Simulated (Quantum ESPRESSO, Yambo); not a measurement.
# The bulk plasmon of zincblende AlN from its valence density and static dielectric constant

An electron beam crossing a thin crystal loses energy mainly by exciting the collective oscillation of the valence electrons. Anyone reading such a loss spectrum of zincblende AlN, the metastable cubic form of the nitride, wants to know where this bulk plasmon should lie and how much of the loss strength it carries. Both questions can be approached with the electron density and one dielectric constant.

## From free electrons to one bound oscillator

In the long-wave limit the probability that a fast electron loses the energy $E$ is proportional to the loss function

$$L(E)=-\operatorname{Im}\frac{1}{\varepsilon(E)},\qquad E=\hbar\omega .$$

Free electrons of density $n$ follow the field with their inertia alone, so that

$$\varepsilon=1-\frac{\omega_p^2}{\omega^2},\qquad (\hbar\omega_p)^2=8\pi n\,\frac{e^2}{4\pi\varepsilon_0}\,\frac{\hbar^2}{2m_0}.$$

With weak damping, $L$ peaks where $\varepsilon=0$, which is at $\hbar\omega_p$.

In an insulator the electrons are bound. The first approximation is to give all of them the same resonance energy $E_P$:

$$\varepsilon(E)=1+\frac{(\hbar\omega_p)^2}{E_P^2-E^2}.$$

The static limit must equal $\varepsilon_\infty$, the electronic dielectric constant with the ions held at rest. This fixes $E_P$, and the zero of $\varepsilon$ follows:

$$E_P=\frac{\hbar\omega_p}{\sqrt{\varepsilon_\infty-1}},\qquad E_{pl}^2=(\hbar\omega_p)^2+E_P^2=\frac{(\hbar\omega_p)^2}{1-1/\varepsilon_\infty}.$$

Binding adds a restoring force and raises the plasmon. For $\varepsilon_\infty\to\infty$ the free-electron result returns.

## What the sum rules fix

The function $1/\varepsilon-1$ is a causal response and obeys the Kramers–Kronig relations. Taken at zero energy, and at energies so high that $1/\varepsilon\to1+(\hbar\omega_p)^2/E^2$, they give

$$\int_0^\infty\frac{L}{E}\,dE=\frac{\pi}{2}\left(1-\frac{1}{\varepsilon_\infty}\right),\qquad \int_0^\infty E\,L\,dE=\frac{\pi}{2}(\hbar\omega_p)^2 .$$

Neither rule assumes a single oscillator. Their ratio is the mean of $E^2$ taken with the weight $L/E$, and it equals $E_{pl}^2$. Thus $E_{pl}$ is always a root-mean-square loss energy; it is also the peak position only if all the loss sits in one narrow peak. Such a peak has the area $(\pi/2)(\hbar\omega_p)^2/E_{pl}$.

## The numbers for AlN

| quantity | symbol | value | unit | origin |
| --- | --- | --- | --- | --- |
| volume of the cell | $V$ | 20.83 | Å³ | from the cell |
| valence electrons in the cell: 1 Al × 3 + 1 N × 5 | $N$ | 8 | – | counted from the periodic table |
| origin of the cell | $\text{cell}$ | relaxed in the database | – | structure |
| k-point mesh of the calculation | $\mathbf{k}$ | 8×8×8 | – | setting of the run |
| static dielectric constant, RPA with local fields, on the mesh of the run | $\varepsilon_\infty$ | 4.350 | – | computed [1] |
| the same without local fields | $\varepsilon_{IP}$ | 4.694 | – | computed [1] |
| least gap on the mesh | $E_g$ | 3.325 | eV | computed [2] |
| highest computed band above the valence top | $E_{top}$ | 43.4 | eV | computed [2] |
| broadening | $\eta$ | 0.2 | eV | setting of the run |
| width of the computed loss peak at six tenths of its height | $w$ | 3.3 | eV | computed [1] |

[1] Computed: Yambo 5.3.0, RPA response with local fields on PBE, plane waves, norm-conserving pseudopotentials.

[2] Computed: Quantum ESPRESSO 7.5, DFT, PBE, plane waves, norm-conserving pseudopotentials.

Constants: $\hbar^2/2m_0$ = 3.81 eV Å²; $e^2/4\pi\varepsilon_0$ = 14.4 eV Å; $a_B$ = 0.52918 Å; $hc$ = 1239.8 eV nm.

The valence density is

$$n=\frac{N}{V}=\frac{8}{20.83\ \text{Å}^3}=0.3841\ \text{Å}^{-3}.$$

With $8\pi n=9.653\ \text{Å}^{-3}$, the free-electron plasma energy is

$$\hbar\omega_p=\sqrt{9.653\ \text{Å}^{-3}\times14.4\ \text{eV Å}\times3.81\ \text{eV Å}^2}=23.01\ \text{eV}.$$

The lengths cancel and leave the root of eV². The density parameter,

$$r_s=\frac{1}{a_B}\left(\frac{3}{4\pi n}\right)^{1/3}=\frac{(0.6215\ \text{Å}^3)^{1/3}}{0.52918\ \text{Å}}=1.61,$$

describes an electron gas denser than that of the ordinary simple metals.

The oscillator energy is

$$E_P=\frac{23.01\ \text{eV}}{\sqrt{4.350-1}}=12.57\ \text{eV}.$$

This is nearly four times the least gap: the oscillator stands for the average transition, not for the absorption edge. The plasmon energy becomes

$$E_{pl}=\sqrt{23.01^2+12.57^2}\ \text{eV}=26.22\ \text{eV}.$$

Light of this energy has the vacuum wavelength $\lambda=1239.8\ \text{eV nm}/26.22\ \text{eV}=47.3$ nm, in the extreme ultraviolet.

The static sum rule gives

$$\int_0^\infty\frac{L}{E}\,dE=\frac{\pi}{2}\left(1-\frac{1}{4.350}\right)=1.21,$$

and a single peak would have the area

$$\int L\,dE=\frac{\pi}{2}\,\frac{(23.01\ \text{eV})^2}{26.22\ \text{eV}}=31.7\ \text{eV}.$$

To turn the area into a height, we take a Lorentzian with the width $w$ of the computed peak. At six tenths of its height a Lorentzian is narrower than at half height by the factor $\sqrt{2/3}$, so

$$L_{\max}=\frac{2\times31.7\ \text{eV}\times\sqrt{2/3}}{\pi\times3.3\ \text{eV}}=5.0 .$$

## Against the full response

The reference is a computed loss function, obtained in the random-phase approximation (RPA) with local fields on PBE bands. Its maximum was read after Gaussian smoothing.

| quantity | by hand | reference | unit | hand value less reference |
| --- | --- | --- | --- | --- |
| plasmon energy, bound oscillator, against the maximum of the smoothed RPA loss function | 26.22 | 21.7 (a) | eV | +4.52 (+21 %) |
| free-electron value, same reference | 23.01 | 21.7 (a) | eV | +1.3 (+6.0 %) |
| static sum rule, against the integral of the computed curve up to 30 eV | 1.21 | 1.04 (a) | – | +0.170 (+16.3 %) |
| peak height, against the smoothed maximum | 5.0 | 2.9 (a) | – | +2.10 (+72 %) |

(a) Full calculation, as in [1].

The bound oscillator lies 4.5 eV too high, more than the whole width of the peak. Its $\varepsilon_\infty$ comes from the same level of calculation as the reference, so the miss points to the assumption of a single resonance.

The sum rules show where that assumption fails. Since $\varepsilon_\infty$ belongs to the same computed response, the full integral must give 1.21 by construction; what is informative is how the weight is spread. Integrated to 30 eV, the computed curve holds 1.04. The remaining 0.17, about 14% of the static weight, lies above 30 eV. It counts strongly in the mean of $E^2$ and pulls the root-mean-square energy above the main peak. The height tells the same story: 2.9 instead of 5.0 means that, if the peak is read as a Lorentzian, it holds only about six tenths of the single-peak area.

The effect on the peak position can be argued from a slightly richer model. Let the lower transitions have strength $S<(\hbar\omega_p)^2$, and let the higher ones, including many from the deep nitrogen 2s band, supply a constant background $\varepsilon_b>1$. With $\varepsilon_\infty$ held fixed, the zero moves to

$$E^2=\frac{S\,\varepsilon_\infty}{\varepsilon_b(\varepsilon_\infty-\varepsilon_b)} .$$

For $\varepsilon_b=1$ and $S=(\hbar\omega_p)^2$ this is the earlier result. A smaller $S$ lowers it, and so does a background between 1 and $\varepsilon_\infty-1$. The sign is therefore right, though a constant $\varepsilon_b$ is only a sketch when some of the 2s transitions lie close to the plasmon.

The free-electron value comes within 1.3 eV, a fraction of the peak width, but through cancellation: it omits both the binding, which raises the plasmon, and the background, which lowers it.

For zincblende AlN, then, the full calculation puts the plasmon peak near 22 eV. The value of 26 eV is the root-mean-square loss energy. Read as a Lorentzian, the main peak carries about six tenths of the area that a single peak obeying both sum rules would have, so a substantial part of the weight lies outside it.

## The limiting input

Differentiating the formula for $E_{pl}$ gives

$$\frac{d\ln E_{pl}}{d\ln\varepsilon_\infty}=-\frac{1}{2(\varepsilon_\infty-1)}\approx-0.15 .$$

A doubt of roughly 10% in $\varepsilon_\infty$, reasonable for a semilocal starting point, moves $E_{pl}$ by about 1.5%, or 0.4 eV. The volume enters as $V^{-1/2}$, so a 2% error in the cell volume costs 1%. The dielectric constant is thus the limiting input by a narrow margin, but as a prediction of the peak the estimate is limited far more by its single resonance.

Wall times in the study that this comes from, which may hold more runs than are used here (PBE, AlN, 2 atoms, k-mesh 8×8×8, cutoff 72 Ry), all on 4 MPI ranks of Arm Neoverse V1, shared host:

| program | run | bands | wall time |
| --- | --- | --- | --- |
| Quantum ESPRESSO's pw.x | SCF | – | 2.5 s |
| Quantum ESPRESSO's pw.x | states at fixed density | 23 | 2 s |

Each time is that of one step. Some steps read the files of earlier runs, which need not all be listed here.

[Starting structures of one or more of these runs were taken from the Materials Project.]
